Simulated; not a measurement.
# O_i (6-fold void) in Na2MoO4 (Fd-3m), charge −2, part 2 of 3

Wanted: the geometry of O_i (6-fold void) at charge −2 in Na2MoO4 (Fd-3m), and the states that it brings. We take a cell of 56 host atoms with 1 O put in.

Plane-wave PAW DFT, PBEsol and r2SCAN; relaxation and single points of a defect supercell at fixed charge in a uniform background.

So far: Set-up; Geometry, PBEsol.

## 3. Relaxation

Level of this step: plane-wave PAW DFT, PBEsol; relaxation of all atoms of a defect supercell at fixed charge in a uniform background.

Random displacements of about 0.05 Å break the site symmetry at the start, so that the relaxation can reach a distorted minimum if there is one. Forces are taken at one point at (¼, ¼, ¼). The cell holds 2 electrons more than the neutral one, with a uniform background that keeps it neutral on the whole. The moment is locked at 2 μB to get this spin state; other moments, where tried, are runs of their own.

Run again with a Fermi–Dirac width of 0.01 eV in place of fixed occupations.

qm2_M2.relax_smeared/input.yaml

```yaml
crystal:
  lattice:
    - [9.08573038, 0.0, 0.0]
    - [0.0, 9.08573038, 0.0]
    - [0.0, 0.0, 9.08573038]
  atoms:
    - { symbol: Na, position: [0.125, 0.125, 0.125] }
    - { symbol: Na, position: [0.125, 0.625, 0.625] }
    - { symbol: Na, position: [0.625, 0.125, 0.625] }
    - { symbol: Na, position: [0.625, 0.625, 0.125] }
    - { symbol: Na, position: [0.125, 0.375, 0.375] }
    - { symbol: Na, position: [0.125, 0.875, 0.875] }
    - { symbol: Na, position: [0.625, 0.375, 0.875] }
    - { symbol: Na, position: [0.625, 0.875, 0.375] }
    - { symbol: Na, position: [0.375, 0.375, 0.125] }
    - { symbol: Na, position: [0.375, 0.875, 0.625] }
    - { symbol: Na, position: [0.875, 0.375, 0.625] }
    - { symbol: Na, position: [0.875, 0.875, 0.125] }
    - { symbol: Na, position: [0.375, 0.125, 0.375] }
    - { symbol: Na, position: [0.375, 0.625, 0.875] }
    - { symbol: Na, position: [0.875, 0.125, 0.875] }
    - { symbol: Na, position: [0.875, 0.625, 0.375] }
    - { symbol: Mo, position: [0.0, 0.0, 0.5] }
    - { symbol: Mo, position: [0.0, 0.5, 0.0] }
    - { symbol: Mo, position: [0.5, 0.0, 0.0] }
    - { symbol: Mo, position: [0.5, 0.5, 0.5] }
    - { symbol: Mo, position: [0.25, 0.25, 0.75] }
    - { symbol: Mo, position: [0.25, 0.75, 0.25] }
    - { symbol: Mo, position: [0.75, 0.25, 0.25] }
    - { symbol: Mo, position: [0.75, 0.75, 0.75] }
    - { symbol: O, position: [0.36275759, 0.36275759, 0.86275759] }
    - { symbol: O, position: [0.36275759, 0.86275759, 0.36275759] }
    - { symbol: O, position: [0.86275759, 0.36275759, 0.36275759] }
    - { symbol: O, position: [0.86275759, 0.86275759, 0.86275759] }
    - { symbol: O, position: [0.38724241, 0.11275759, 0.11275759] }
    - { symbol: O, position: [0.38724241, 0.61275759, 0.61275759] }
    - { symbol: O, position: [0.88724241, 0.11275759, 0.61275759] }
    - { symbol: O, position: [0.88724241, 0.61275759, 0.11275759] }
    - { symbol: O, position: [0.11275759, 0.11275759, 0.38724241] }
    - { symbol: O, position: [0.11275759, 0.61275759, 0.88724241] }
    - { symbol: O, position: [0.61275759, 0.11275759, 0.88724241] }
    - { symbol: O, position: [0.61275759, 0.61275759, 0.38724241] }
    - { symbol: O, position: [0.11275759, 0.38724241, 0.11275759] }
    - { symbol: O, position: [0.11275759, 0.88724241, 0.61275759] }
    - { symbol: O, position: [0.61275759, 0.38724241, 0.61275759] }
    - { symbol: O, position: [0.61275759, 0.88724241, 0.11275759] }
    - { symbol: O, position: [0.13724241, 0.13724241, 0.86275759] }
    - { symbol: O, position: [0.13724241, 0.63724241, 0.36275759] }
    - { symbol: O, position: [0.63724241, 0.13724241, 0.36275759] }
    - { symbol: O, position: [0.63724241, 0.63724241, 0.86275759] }
    - { symbol: O, position: [0.13724241, 0.36275759, 0.63724241] }
    - { symbol: O, position: [0.13724241, 0.86275759, 0.13724241] }
    - { symbol: O, position: [0.63724241, 0.36275759, 0.13724241] }
    - { symbol: O, position: [0.63724241, 0.86275759, 0.63724241] }
    - { symbol: O, position: [0.38724241, 0.38724241, 0.38724241] }
    - { symbol: O, position: [0.38724241, 0.88724241, 0.88724241] }
    - { symbol: O, position: [0.88724241, 0.38724241, 0.88724241] }
    - { symbol: O, position: [0.88724241, 0.88724241, 0.38724241] }
    - { symbol: O, position: [0.36275759, 0.13724241, 0.63724241] }
    - { symbol: O, position: [0.36275759, 0.63724241, 0.13724241] }
    - { symbol: O, position: [0.86275759, 0.13724241, 0.13724241] }
    - { symbol: O, position: [0.86275759, 0.63724241, 0.63724241] }
    - { symbol: O, position: [0.397476, 0.625, 0.352524] }
  host:
    repeats: [1, 1, 1]
    atoms:
      - { symbol: Na, position: [0.125, 0.125, 0.125] }
      - { symbol: Na, position: [0.125, 0.625, 0.625] }
      # ... 54 more atoms of the perfect host
total_charge: -2
basis:
  ecutwfc: 420
  xc_grid: 2
hamiltonian:
  xc: pbesol
kpoints:
  mp_grid: { grid: [1, 1, 1], shift: [0.25, 0.25, 0.25] }
magnetization:
  spin_polarized: true
  initial_magnetization: 2
  spin_locking: { lock_magnetization: hard }
scf:
  occupations: { method: fermi_dirac, width: 0.01 }
  max_iter: 100
output:
  forces: true
  charged_corrections:
    epsilon: 2.94
    static_epsilon: 6.43
    defect_position: [0.397476, 0.625, 0.352524]
relax:
  f_tol: 0.02
  max_steps: 80
  random_displacement: { amplitude: 0.05, seed: 7892 }
checkpoint:
  write: "../qm2_M2.relax_smeared.run"
  compress: false
  write_wavefunctions: true
  write_every: 100000
```

On the command line:

```bash
> dft run input.yaml --threads 4 --pin off --max-ram 7536MiB --backend cpu --events-out ev --progress --plain --runs-dir out
```

Numbers of over 12 decimals in the logs are rounded to 6 here.

What it wrote:

```text
[...]
Crystal: 57 atoms, lattice volume = 750.032 Å³
Basis set: ecut = 420 eV, 14771 PW (Γ), exchange–correlation on 128×128×128 points (8 copies of the dense FFT grid, shifted against one another)
Bands: 286, of which v1, the nominal top of the filled ones, is band 228 counted from 1 (227 counted from 0)
Symmetry: 1 space group operations
k-points: 1
[...]
Starting moments: Σ|m| = 2 μB on 57 of 57 sites
[...]
SCF iter   1: F=—  HF=-81282.561931 eV  |F-HF|=—  |Δ(HF+E_count)|=         —  Δρ=4.52e-2 (↑4.29e-2 ↓4.52e-2)  dr2=1.05e2  dr2_m=4.10e-1  M=2.000 μB ∫|m|=2.050 μB  β_m=0.30  ethr=3.10e-3  ⟨swp⟩=6.0  Hψ=2012  notcnv=0
[...]
SCF iter  14: F=-81312.266157 eV  HF=-81312.266157 eV  |F-HF|=1.68e-7  |Δ(HF+E_count)|=   1.56e-7  Δρ=3.64e-6 (↑3.64e-6 ↓1.74e-6)  dr2=2.25e-7  dr2_m=2.41e-8  M=2.000 μB ∫|m|=2.145 μB  ethr=5.18e-10  ⟨swp⟩=2.0  Hψ=1032  notcnv=0
SCF 1 converged in 14 iterations: F = -81312.266157 eV  dr2 = 2.25e-7
[...]
relax step   1: F+E_penalty+E_count = -81312.26615684 eV  Δ(F+E_penalty+E_count) = +0.000e0 eV  max|allowed force component| = 5.025e0 eV/Å  Δτ_max = 0.0000 Å  (14 SCF iters, dr2 threshold 1.00e-5 eV, accepted)
[... the SCF cycles and remarks between the steps are left out from here to the last step ...]
relax step   2: F+E_penalty+E_count = -81315.21776446 eV  Δ(F+E_penalty+E_count) = -2.952e0 eV  max|allowed force component| = 1.890e0 eV/Å  Δτ_max = 0.1949 Å  (11 SCF iters, dr2 threshold 1.00e-4 eV, accepted)
relax step   3: F+E_penalty+E_count = -81316.04135357 eV  Δ(F+E_penalty+E_count) = -8.236e-1 eV  max|allowed force component| = 9.152e-1 eV/Å  Δτ_max = 0.2000 Å  (10 SCF iters, dr2 threshold 1.00e-4 eV, accepted)
relax step   4: F+E_penalty+E_count = -81316.45996720 eV  Δ(F+E_penalty+E_count) = -4.186e-1 eV  max|allowed force component| = 5.569e-1 eV/Å  Δτ_max = 0.1953 Å  (9 SCF iters, dr2 threshold 1.00e-4 eV, accepted)
relax step   5: F+E_penalty+E_count = -81316.57641872 eV  Δ(F+E_penalty+E_count) = -1.165e-1 eV  max|allowed force component| = 4.897e-1 eV/Å  Δτ_max = 0.1947 Å  (8 SCF iters, dr2 threshold 7.27e-5 eV, accepted)
relax step   6: F+E_penalty+E_count = -81316.63742500 eV  Δ(F+E_penalty+E_count) = -6.101e-2 eV  max|allowed force component| = 3.023e-1 eV/Å  Δτ_max = 0.0758 Å  (7 SCF iters, dr2 threshold 8.88e-5 eV, accepted)
relax step   7: F+E_penalty+E_count = -81316.68897169 eV  Δ(F+E_penalty+E_count) = -5.155e-2 eV  max|allowed force component| = 2.435e-1 eV/Å  Δτ_max = 0.1365 Å  (8 SCF iters, dr2 threshold 3.48e-5 eV, accepted)
relax step   8: F+E_penalty+E_count = -81316.70208594 eV  Δ(F+E_penalty+E_count) = -1.311e-2 eV  max|allowed force component| = 1.251e-1 eV/Å  Δτ_max = 0.0332 Å  (8 SCF iters, dr2 threshold 2.26e-5 eV, accepted)
relax step   9: F+E_penalty+E_count = -81316.69252740 eV  Δ(F+E_penalty+E_count) = +9.559e-3 eV  max|allowed force component| = 3.399e-1 eV/Å  Δτ_max = 0.1568 Å  (9 SCF iters, dr2 threshold 4.13e-6 eV, rejected (line search))
relax step  10: F+E_penalty+E_count = -81316.71549110 eV  Δ(F+E_penalty+E_count) = -1.341e-2 eV  max|allowed force component| = 4.642e-2 eV/Å  Δτ_max = 0.0766 Å  (11 SCF iters, accepted)
relax step  11: F+E_penalty+E_count = -81316.72069353 eV  Δ(F+E_penalty+E_count) = -5.202e-3 eV  max|allowed force component| = 7.460e-2 eV/Å  Δτ_max = 0.0942 Å  (9 SCF iters, accepted)
relax step  12: F+E_penalty+E_count = -81316.72249892 eV  Δ(F+E_penalty+E_count) = -1.805e-3 eV  max|allowed force component| = 6.533e-2 eV/Å  Δτ_max = 0.0263 Å  (8 SCF iters, dr2 threshold 7.67e-7 eV, accepted)
relax step  13: F+E_penalty+E_count = -81316.71406805 eV  Δ(F+E_penalty+E_count) = +8.431e-3 eV  max|allowed force component| = 3.446e-1 eV/Å  Δτ_max = 0.1160 Å  (8 SCF iters, dr2 threshold 3.27e-6 eV, rejected (line search))
relax step  14: F+E_penalty+E_count = -81316.72398039 eV  Δ(F+E_penalty+E_count) = -1.481e-3 eV  max|allowed force component| = 2.153e-2 eV/Å  Δτ_max = 0.0480 Å  (9 SCF iters, accepted)
relax step  15: F+E_penalty+E_count = -81316.72415109 eV  Δ(F+E_penalty+E_count) = -1.707e-4 eV  max|allowed force component| = 3.385e-2 eV/Å  Δτ_max = 0.0035 Å  (10 SCF iters, accepted)
SCF iter   1: F=—  HF=-81316.722413 eV  |F-HF|=—  |Δ(HF+E_count)|=         —  Δρ=1.50e-4 (↑8.75e-5 ↓1.50e-4)  dr2=9.54e-5  dr2_m=5.55e-5  M=2.000 μB ∫|m|=2.113 μB  β_m=0.65  ethr=3.97e-7  ⟨swp⟩=4.0  Hψ=1211  notcnv=0  defer=95
[...]
SCF iter   8: F=-81316.724254 eV  HF=-81316.724254 eV  |F-HF|=2.30e-8  |Δ(HF+E_count)|=   5.22e-9  Δρ=1.09e-6 (↑1.09e-6 ↓1.71e-7)  dr2=2.59e-8  dr2_m=1.82e-9  M=2.000 μB ∫|m|=2.113 μB  ethr=2.18e-12  ⟨swp⟩=1.0  Hψ=1223  notcnv=0
SCF 16 converged in 8 iterations: F = -81316.724254 eV  dr2 = 2.59e-8
relax step  16: F+E_penalty+E_count = -81316.72425448 eV  Δ(F+E_penalty+E_count) = -1.034e-4 eV  max|allowed force component| = 1.457e-2 eV/Å  Δτ_max = 0.0036 Å  (8 SCF iters, accepted)
NSCF: frozen V_eff on 1 k-points
the band table was solved once a step of the walk had ended and its energy, with any forces and stress, was formed, with the checks that follow a solve (2062 applications of the Hamiltonian). They found nothing against the state; [...]
SCF converged after 8 iterations
Stability checked in part: among states of this total moment the steps that led to this state did not find it unstable. No probe was made; neither looks for a lower state of another moment (fixed_total_moment; see scf.lower_state_search)
Magnetization: 2.0000 μB (229.0000 up, 227.0000 down)
Absolute magnetization: 2.1201 μB (∫|ρ↑−ρ↓|, with the PAW one-centre terms)
[...]
Per-site moments (μB) at R_I (Å): [(0.00105281, 0.954551), (0.000488748, 0.937927), (0.000737722, 0.977512), [... 54 left out ...]
Free energy (F): -81316.724254 eV
[...]
Internal energy: -81316.712839 eV  (E = F + TS)
E sigma→0 (E₀):  -81316.718547 eV
Entropy (-TS):   -0.011416 eV (-0.200 meV/atom)
Fermi energy:    7.835486 (↑ 8.656636, ↓ 6.191589) eV
[...]
--- Forces (eV/Å), atoms counted from 1 ---
  atom   1  Na     0.00015103    -0.00021197    -0.00014889
  atom   2  Na    -0.00016043     0.00045204    -0.00038481
  [... 1 atom left out ...]
  atom   4  Na     0.00015803     0.00005041     0.00047848
  [... 15 atoms left out ...]
  atom  20  Mo     0.00287190    -0.01367672     0.01457372
  [... 1 atom left out ...]
  atom  22  Mo    -0.00314580     0.00044327     0.00574860
  [... 3 atoms left out ...]
  atom  26  O      0.00118785     0.00143838    -0.00110716
  [... 3 atoms left out ...]
  atom  30  O      0.00021061     0.00029025    -0.00013330
  [... 5 atoms left out ...]
  atom  36  O     -0.00064715     0.00094516    -0.00437019
  [... 5 atoms left out ...]
  atom  42  O     -0.00069135    -0.00012600    -0.00156755
  [... 6 atoms left out ...]
  atom  49  O      0.00293788     0.00232160    -0.00052325
  [... 4 atoms left out ...]
  atom  54  O      0.00405412    -0.00010264    -0.00256884
  [... 2 atoms left out ...]
  atom  57  O     -0.00329304     0.00279352    -0.00698379
  max |Σ_I F_I| component: 5.45e-5 eV/Å
--- Charged-cell corrections in eV (Makov–Payne, q = -2.000 e, ε = 6.430) ---
[...]
E_corr1          = +1.398672  (monopole, q²α_M/2εL)
[...]
--- Band table (eV) ---
[...]
--- Relaxed structure (16 steps of the walk, 14 accepted, 0 SCFs on fresh bases) ---
  F+E_penalty+E_count = -81316.72425448 eV   max|allowed force component| = 1.457e-2 eV/Å
  atoms:
    - { symbol: Na, position: [0.128381, 0.121559, 0.129675] }
    - { symbol: Na, position: [0.126745, 0.625412, 0.624576] }
    [... 1 atom left out ...]
    - { symbol: Na, position: [0.636580, 0.622550, 0.128312] }
    [... 15 atoms left out ...]
    - { symbol: Mo, position: [0.498692, 0.503340, 0.486467] }
    [... 1 atom left out ...]
    - { symbol: Mo, position: [0.251844, 0.747218, 0.260864] }
    [... 3 atoms left out ...]
    - { symbol: O, position: [0.350145, 0.880162, 0.371911] }
    [... 3 atoms left out ...]
    - { symbol: O, position: [0.385639, 0.617223, 0.602715] }
    [... 5 atoms left out ...]
    - { symbol: O, position: [0.649152, 0.606667, 0.409734] }
    [... 5 atoms left out ...]
    - { symbol: O, position: [0.132165, 0.640561, 0.374565] }
    [... 6 atoms left out ...]
    - { symbol: O, position: [0.386494, 0.370962, 0.390313] }
    [... 4 atoms left out ...]
    - { symbol: O, position: [0.289881, 0.635102, 0.090465] }
    [... 2 atoms left out ...]
    - { symbol: O, position: [0.433392, 0.631826, 0.271557] }
```

Wall time 13 min (4 threads of Arm Neoverse N1, shared host); peak memory 2.5 GiB; 52 min of CPU time.

The steps of the relaxation:

```csv
step,energy less that of the first step (eV),largest force component (eV/Å)
1,0.0000,5.0253
2,-2.9516,1.8902
3,-3.7752,0.9152
4,-4.1938,0.5569
5,-4.3103,0.4897
6,-4.3713,0.3023
7,-4.4228,0.2435
8,-4.4359,0.1251
9,-4.4264,0.3399
10,-4.4493,0.0464
11,-4.4545,0.0746
12,-4.4563,0.0653
13,-4.4479,0.3446
14,-4.4578,0.0215
15,-4.4580,0.0339
16,-4.4581,0.0146
```

Relaxation steps 9, 13 were tried and not accepted.

The atoms that moved most (Å, from the sites as typed, ahead of the random displacement, the mean shift of all atoms taken out):

```csv
atom,dx,dy,dz,length
O57,0.329,0.062,-0.734,0.806
O54,-0.660,-0.019,-0.423,0.784
O36,0.333,-0.055,0.206,0.396
O26,-0.112,0.158,0.085,0.212
Na8,-0.110,-0.117,0.007,0.160
O49,-0.004,-0.148,0.030,0.151
Na14,0.036,-0.029,-0.143,0.151
Na6,0.031,-0.071,0.128,0.150
```

The largest force component ends at 0.0146 eV/Å, within the tolerance of 0.02 eV/Å. The energy fell by 4.46 eV, counted from the randomly displaced start.

Neighbours of O57 at the end:

```csv
atom,distance (Å)
Mo22,1.957
O54,2.100
Na4,2.260
O36,2.339
Mo20,2.351
O26,2.548
Na9,2.598
O49,2.639
```

(Continued in part 3 of 3.)

[Logs are printed without paths, hosts, clocks, repeated set-up lines and the standing remarks that a program may print on its own settings, such as how far it seeks lower states.]

[Hosts, paths, dates, database ids (printed as entryN), source tags and the programs' standing remarks are cut or masked in the printed files.]

[A defect's name tells the site on which it was built; relaxed atoms can leave that site.]

[For some hosts the program warned that the k-mesh of the response run may be too coarse for force constants and the static dielectric constant; such warnings are not shown here.]
